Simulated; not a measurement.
## V_O in ZnO (P6_3mc): charge-transition levels and formation energies

Aim: at which Fermi levels does V_O in ZnO (P6_3mc) change its charge? The model is a cell of 72 host atoms with 1 O taken out.

Method: place-levels on r2SCAN runs: charge-transition levels and formation energies with image-charge correction and potential alignment at the atomic sites; PAW set soft_1.

**Measured values to reproduce.**

“Band structure of ZnO from resonant x-ray emission spectroscopy” (2008, arxiv:0805.4641) quotes from earlier work for ZnO, wurtzite (bulk crystal): band gap (fundamental direct gap at Gamma, experimental literature value) 3.4 eV [Rounded literature value quoted in passing for comparison with theory; sample, method and …].

## Step 1: The structure

The cell holds 71 atoms: 36 Zn and 35 O. Its edges and angles: a = 9.705 Å, b = 9.705 Å, c = 10.424 Å, α = 90.0°, β = 90.0°, γ = 120.0°. It derives from ZnO (space group P6_3mc). Nearest the centre at fractional (0.556, 0.444, 0.440): Zn30 at 1.97 Å, Zn61 at 1.97 Å, Zn37 at 1.97 Å, Zn33 at 1.98 Å, O59 at 3.21 Å, O28 at 3.21 Å, O35 at 3.21 Å, O32 at 3.21 Å.

The host's dielectric constants go in as inputs: (5.30, 5.30, 5.34) for the electrons alone, (10.07, 10.07, 10.93) with the ions, from a response run on this crystal (DFPT, PBEsol) at that run's own cell.

The cell's shortest repeat is 9.7 Å.

## Step 2: What was run first

A transition level is the Fermi level at which two charge states cost the same, so each charge needs its own total energy, at its own relaxed structure.

Each atom starts 0.05 Å or so off its site in a random direction: a symmetric start keeps its symmetry, and would miss off-centre moves and Jahn–Teller distortions. Forces are taken at one point at (¼, ¼, ¼). The cell holds 1 electron more than the neutral one, with a uniform background that keeps it neutral on the whole. The electron count is odd, so at least one spin is unpaired; this run locks the moment at 1 μB.

The sampling was tested on the host first: at the k-points planned (1x1x1 shifted 0.25 0.25 0.25) its energy lies -0.008 eV an atom from the dense-mesh value, under the bound of 0.02 eV set for this test; that bounds the host's error, not the defect's.

One of the inputs; charge, spin and start change from state to state.

File qm1_M1.relax/input.yaml:

```yaml
crystal:
  lattice:
    - [9.70468648, 0.0, 0.0]
    - [-4.85234324, 8.40450503, 0.0]
    - [0.0, 0.0, 10.424417]
  atoms:
    - { symbol: Zn, position: [0.22222222, 0.11111111, 0.25020876] }
    - { symbol: Zn, position: [0.11111111, 0.22222222, 0.00020876] }
    - { symbol: O, position: [0.22222222, 0.11111111, 0.43994624] }
[... 2 atom lines left out ...]
    - { symbol: Zn, position: [0.11111111, 0.22222222, 0.50020876] }
[... 4 atom lines left out ...]
    - { symbol: O, position: [0.22222222, 0.44444444, 0.43994624] }
[... 15 atom lines left out ...]
    - { symbol: O, position: [0.55555556, 0.11111111, 0.43994624] }
    - { symbol: O, position: [0.44444444, 0.22222222, 0.18994624] }
[... 1 atom line left out ...]
    - { symbol: Zn, position: [0.44444444, 0.22222222, 0.50020876] }
[... 1 atom line left out ...]
    - { symbol: O, position: [0.44444444, 0.22222222, 0.68994624] }
    - { symbol: Zn, position: [0.55555556, 0.44444444, 0.25020876] }
[... 1 atom line left out ...]
    - { symbol: O, position: [0.44444444, 0.55555556, 0.18994624] }
    - { symbol: Zn, position: [0.55555556, 0.44444444, 0.75020876] }
    - { symbol: Zn, position: [0.44444444, 0.55555556, 0.50020876] }
[... 1 atom line left out ...]
    - { symbol: O, position: [0.44444444, 0.55555556, 0.68994624] }
[... 2 atom lines left out ...]
    - { symbol: O, position: [0.55555556, 0.77777778, 0.43994624] }
[... 10 atom lines left out ...]
    - { symbol: Zn, position: [0.77777778, 0.22222222, 0.50020876] }
[... 4 atom lines left out ...]
    - { symbol: O, position: [0.88888889, 0.44444444, 0.43994624] }
    - { symbol: O, position: [0.77777778, 0.55555556, 0.18994624] }
[... 1 atom line left out ...]
    - { symbol: Zn, position: [0.77777778, 0.55555556, 0.50020876] }
[... 1 atom line left out ...]
    - { symbol: O, position: [0.77777778, 0.55555556, 0.68994624] }
[... 2 atom lines left out ...]
    - { symbol: O, position: [0.88888889, 0.77777778, 0.43994624] }
[... 2 atom lines left out ...]
    - { symbol: Zn, position: [0.77777778, 0.88888889, 0.50020876] }
[... 1 atom line left out ...]
    - { symbol: O, position: [0.77777778, 0.88888889, 0.68994624] }
  host:
    repeats: [3, 3, 2]
    atoms:
      - { symbol: Zn, position: [0.66666667, 0.33333333, 0.50041752] }
      - { symbol: Zn, position: [0.33333333, 0.66666667, 0.00041752] }
      - { symbol: O, position: [0.66666667, 0.33333333, 0.87989248] }
      - { symbol: O, position: [0.33333333, 0.66666667, 0.37989248] }
total_charge: -1
basis:
  ecutwfc: 500
  xc_grid: 2
hamiltonian:
  xc: r2scan
  pseudopotentials: { kind: paw, paw: { folder: soft_1 } }
kpoints:
  mp_grid: { grid: [1, 1, 1], shift: [0.25, 0.25, 0.25] }
magnetization:
  spin_polarized: true
  initial_magnetization: 1
  spin_locking: { lock_magnetization: hard }
scf:
  occupations: { method: fixed }
  max_iter: 60
output:
  forces: true
  charged_corrections:
    epsilon: [5.3, 5.3, 5.34]
    static_epsilon: [10.07, 10.07, 10.93]
    defect_position: [0.555556, 0.444444, 0.439946]
relax:
  f_tol: 0.02
  max_steps: 80
  random_displacement: { amplitude: 0.05, seed: 7508 }
checkpoint:
  write: "../qm1_M1.relax.run"
  compress: false
  write_wavefunctions: true
  write_every: 100000
```

Started as:

```console
$ dft run input.yaml --threads 4 --pin off --max-ram 15073MiB --backend cpu --events-out ev --progress --plain --runs-dir out
```

Defect states can disperse in a cell of this size, so the energy is taken again at a 2×2×2 shifted mesh, on the relaxed structure.

The run of this state that the levels use, under r2SCAN:

File qm1_M1.point/input.yaml:

```yaml
crystal:
  checkpoint: "../qm1_M1.relax.run"
  host: checkpoint
total_charge: -1
basis:
  ecutwfc: 500
  xc_grid: 2
hamiltonian:
  xc: r2scan
  pseudopotentials: { kind: paw, paw: { folder: soft_1 } }
kpoints:
  mp_grid: { grid: [2, 2, 2], shift: [0.5, 0.5, 0.5] }
magnetization:
  spin_polarized: true
  initial_magnetization: 1
  spin_locking: { lock_magnetization: hard }
scf:
  occupations: { method: fermi_dirac, width: 0.01 }
  max_iter: 60
output:
  forces: true
  eigenvalues: true
  charged_corrections:
    epsilon: [5.3, 5.3, 5.34]
    static_epsilon: [10.07, 10.07, 10.93]
    defect_position: [0.555556, 0.444444, 0.439946]
  eigenstates: { localisation: true }
  populations: true
  efg: {}
checkpoint:
  read: "../qm1_M1.relax.run"
  write: "../qm1_M1.point.run"
  compress: false
  write_wavefunctions: false
  write_every: 100000
```

Relaxations under r2SCAN at one point at (¼, ¼, ¼); times on 4 threads of Arm Neoverse V2, shared host:

```
charge  moment (μB)  occupations    outcome  steps  largest displacement against the far atoms (Å)     time
    −1            1        fixed  converged      6                                            0.28  6.6 min
     0            0        fixed  converged      5                                            0.26  2.6 min
    +1            1        fixed  converged      5                                            0.08  5.8 min
    +2            0        fixed  converged      5                                            0.47  2.7 min
```

Single points under r2SCAN at a 2×2×2 shifted mesh; times on 4 threads of Arm Neoverse V2, shared host:

```
charge  moment (μB)  occupations    outcome     time
    −1            1  fermi-dirac  converged    7 min
     0            0  fermi-dirac  converged  2.7 min
    +1            1  fermi-dirac  converged  6.2 min
    +2            0  fermi-dirac  converged  2.7 min
```

Distances (Å) from the ideal centre to the nearest atoms after relaxation with r2SCAN:

```
charge  moment (μB)       1.       2.       3.       4.      5.      6.
    −1            1  Zn 1.71  Zn 1.74  Zn 1.75  Zn 1.75  O 3.12  O 3.13
     0            0  Zn 1.71  Zn 1.76  Zn 1.76  Zn 1.77  O 3.13  O 3.13
    +1            1  Zn 2.03  Zn 2.05  Zn 2.05  Zn 2.06  O 3.18  O 3.18
    +2            0  Zn 2.37  Zn 2.38  Zn 2.39  Zn 2.45  O 3.21  O 3.21
```

## Step 3: Levels against the band edges, r2SCAN

A charged cell interacts with its images and the background, and its potential has another zero than the host's. place-levels removes the first by a point-charge model, screened by the static dielectric constant since the ions have relaxed around the charge, and the second by comparing potentials at atoms far from the defect.

The host is a run of the defect-free crystal in the same cutoffs, grids and k-points, so that basis and sampling errors cancel in part in the differences. The host is run in a cell of 4 atoms on a matching mesh. Its band edges are searched through the zone by a band path, so the gap is smaller than, or equal to, that on the mesh. Chemical potentials are energies per atom of O (O2 molecule), run with the same functional and cutoff.

File levels.point.yaml:

```yaml
host:
  run: host.point.run
states: [qm1_M1.point.run, q0.point.run, qp1_M1.point.run, qp2.point.run]
geometry_from:
  qm1_M1.point.run: qm1_M1.relax.run
  q0.point.run: q0.relax.run
  qp1_M1.point.run: qp1_M1.relax.run
  qp2.point.run: qp2.relax.run
  host.point.run: host.relax.run
chemical_potentials:
  O:
    energy: -565.989614
    dataset: <sha256 of the dataset>
epsilon: [5.3, 5.3, 5.34]
static_epsilon: [10.07, 10.07, 10.93]
vertical:
  - { from: qm1_M1.point.run, to: qm1_M1.point_neutral.run }
  - { from: qp1_M1.point.run, to: qp1_M1.point_neutral.run }
  - { from: qp2.point.run, to: qp2.point_neutral.run }
```

Started as:

```console
$ dft place-levels levels.point.yaml -- --threads 4 --pin off --max-ram 15073MiB
```

Numbers of over 12 decimals in the logs are rounded to 6 here.

The log of the run:

```text
[... repeated set-up lines and file paths are left out, and long positions are rounded to six places ...]
(+2/+1) 0.950 eV above the valence edge, 0.285 eV under the conduction edge; not on the lower envelope
(+1/0) 0.446 eV above the valence edge, 0.789 eV under the conduction edge; not on the lower envelope
(0/-1) 1.270 eV above the valence edge (+2.495 eV without the band-filling correction), in the conduction band
(+2/0) 0.698 eV above the valence edge, 0.537 eV under the conduction edge: charges between them are lowest nowhere
formation energy of charge +2: +2.724 eV with the Fermi level at the valence edge
formation energy of charge +1: +3.674 eV with the Fermi level at the valence edge
formation energy of charge 0: +4.120 eV with the Fermi level at the valence edge
formation energy of charge -1: +5.391 eV with the Fermi level at the valence edge
vertical -1 to 0: no energy, since no alignment is typed
  the change from vertical[0].from (qm1_M1.point.run) to vertical[0].to (qm1_M1.point_neutral.run): by its potential at epsilon [5.3, 5.3, 5.34] it stands at 0.037 0.961 0.331, with an rms radius of about 6.3 Å (3.5 3.5 3.9 Å across the planes of the cell's [...]
vertical +1 to 0: no energy, since no alignment is typed
  the change from vertical[1].from (qp1_M1.point.run) to vertical[1].to (qp1_M1.point_neutral.run): by its potential at epsilon [5.3, 5.3, 5.34] it stands at 0.544 0.456 0.446, with an rms radius of about 2.3 Å (1.3 1.3 1.4 Å across the planes of the cell's [...]
vertical +2 to 0: no energy, since no alignment is typed
  the change from vertical[2].from (qp2.point.run) to vertical[2].to (qp2.point_neutral.run): by its potential at epsilon [5.3, 5.3, 5.34] it stands at 0.542 0.459 0.470, with an rms radius of about 3.9 Å (2.2 2.2 2.5 Å across the planes of the cell's [...]
  edges by r2scan, gap 1.235 eV; the host is sampled to repeats of 19.41 Å
  the defect's cells are sampled to repeats of 19.41 Å, like sampling
  charge +2: -139662.6990 eV with its correction of +0.516 eV, at epsilon [10.07, 10.07, 10.93], aligned at sites: -0.1608 eV, mean over 33 atomic sites at or beyond 4.85 Å from the defect at [0.5556, 0.4444, 0.4399], with -0.007866 for the charge's moments [...]
  charge +1: -139654.8313 eV with its correction of +0.105 eV, at epsilon [10.07, 10.07, 10.93], aligned at sites: -0.1044 eV, mean over 33 atomic sites at or beyond 4.85 Å from the defect at [0.5556, 0.4444, 0.4399], with +0.000000 for the charge's moments [...]
  charge 0: +0.000 eV for its dipole among its images, +0.002 omitted
  charge -1: -139638.0551 eV with its correction of +0.197 eV, at epsilon [10.07, 10.07, 10.93], aligned at sites: +0.0125 eV, mean over 33 atomic sites at or beyond 4.85 Å from the defect at [0.5556, 0.4444, 0.4399], with +0.002090 for the charge's moments [...]
  of states[3] (qp2.point.run): it parts from the run at its places by a charge that spreads by about 2.2 Å along one vector (1.5 Å or more is wide), by its potential at epsilon [5.3, 5.3, 5.34], taken for that of held ions (one typed too small widens it), [...]
  of states[2] (qp1_M1.point.run): stability_check_not_made
  of states[1] (q0.point.run): its displacements don't fall off away from the defect: farther atoms stand 0.015 Å off the host's places. [...]
  of states[0] (qm1_M1.point.run): it parts from the run at its places by a charge that spreads by about 3.5 Å along one vector (1.5 Å or more is wide), by its potential at epsilon [5.3, 5.3, 5.34], taken for that of held ions (one typed too small widens it), [...]
  of vertical[0].from (qm1_M1.point.run): its displacements don't fall off away from the defect: farther atoms stand 0.017 Å off the host's places. [...]
  of vertical[0].to (qm1_M1.point_neutral.run): its displacements don't fall off away from the defect: farther atoms stand 0.017 Å off the host's places. [...]
  of vertical[1].from (qp1_M1.point.run): stability_check_not_made
  of vertical[2].from (qp2.point.run): it parts from the run at its places by a charge that spreads by about 2.2 Å along one vector (1.5 Å or more is wide), by its potential at epsilon [5.3, 5.3, 5.34], taken for that of held ions (one typed too small widens [...]
```

Wall time 0.41 s (4 threads of Arm Neoverse V2, shared host).

Under r2SCAN the gap is 1.23 eV, (+2/+1) 0.95, (+1/0) 0.45, (0/−1) 1.27 (outside the gap) (with band filling) eV; the steps are inverted, so the lowest state changes at (+2/0) 0.70 eV.

Levels between the charges placed, in eV above the valence top:

```
        gap (eV)  (+2/+1)  (+1/0)  (0/−1)
r2SCAN      1.23     0.95    0.45    1.27
```

Corrections by state:

```
charge  moment (μB)  image terms and alignment (eV)  band filling (eV)                                  ε used  over the lowest of its charge, as the program ranks them, band filling apart (eV)
    +2          0.0                           0.516                  -  principal values (10.07, 10.07, 10.93)                                                                              0.000
    +1          1.0                           0.105                  -  principal values (10.07, 10.07, 10.93)                                                                              0.000
     0          0.0                           0.000                  -                                       -                                                                              0.000
    −1          1.0                           0.197             -1.224  principal values (10.07, 10.07, 10.93)                                                                              0.000
```

The charged structures listed were also run neutral, and place-levels reads from each pair, by the potential or the spins, how wide the charge is by which they differ; that can be the carrier of either run.

```
charge  rms radius (Å)  spread where it is widest against the cell (Å)  wide from (Å)  reading
    +2             3.9                                            2.16           1.46     wide
    +1             2.3                                            1.34           1.46   narrow
    −1             6.3                                            3.51           1.46     wide
```

The neutral runs of these pairs need not share the spin of the lowest neutral state, and very wide values only mean spread over the cell.

From the program's caveats on the states, each cut to its opening words:

- charge +2: it parts from the run at its places by a charge that spreads by about 2.2 Å along one vector (1.5 Å or more is wide), by its potential at epsilon [5.3, 5.3, [...]
- charge +2: its alignment with the host at atomic sites is doubtful: the mean over the far sites moves by -0.0588 eV from their farther parts to their nearer, more than [...]
- charge +1 (1 μB), −1 (1 μB): flagged: stability check not made
- charge 0: its displacements don't fall off away from the defect: farther atoms stand 0.015 Å off the host's places
- charge −1 (1 μB): it parts from the run at its places by a charge that spreads by about 3.5 Å along one vector (1.5 Å or more is wide), by its potential at epsilon [5.3, 5.3, [...]
- charge −1 (1 μB): a band-filling correction moves a carrier to the host's band edge, which changes its energy by -1.224 eV
- charge −1 (1 μB): its alignment with the host at atomic sites is doubtful: the mean over the far sites moves by -0.0601 eV from their farther parts to their nearer, more than [...]
- charge −1 (1 μB): its displacements don't fall off away from the defect: farther atoms stand 0.017 Å off the host's places
- charge −1 (1 μB): its moments are held at its close (magnetization.spin_locking), by a field of 0.169 eV a Bohr magneton, and its energy and levels are of the state that this [...]

Chemical potentials of the elements' reference phases, run alike. Formation energy by charge state (elemental references; gap 1.23 eV):

```
charge  at valence top (eV)  at conduction bottom (eV)  correction included (eV)
    +2                 2.72                       5.19                      0.52
    +1                 3.67                       4.91                      0.10
     0                 4.12                       4.12                      0.00
    −1                 5.39                       4.16                     -1.03
```

```csv
Fermi level (eV),lowest formation energy (eV)
0.00,2.72
0.11,2.95
0.22,3.17
0.34,3.40
0.45,3.62
0.56,3.85
0.67,4.07
0.79,4.12
0.90,4.12
1.01,4.12
1.12,4.12
1.23,4.12
```

[end of part 1 of 2]

[Logs are printed without paths, hosts, clocks, repeated set-up lines and the standing remarks that a program may print on its own settings, such as how far it seeks lower states.]

[Hosts, paths, dates, database ids (printed as entryN), source tags and the programs' standing remarks are cut or masked in the printed files.]

[Where a table of states has a column of steps, it counts the stored structures, which are thinned; the runs took as many ionic steps or more.]

[A defect's name tells the site on which it was built; relaxed atoms can leave that site.]

[For some hosts the program warned that the k-mesh of the response run may be too coarse for force constants and the static dielectric constant; such warnings are not shown here.]
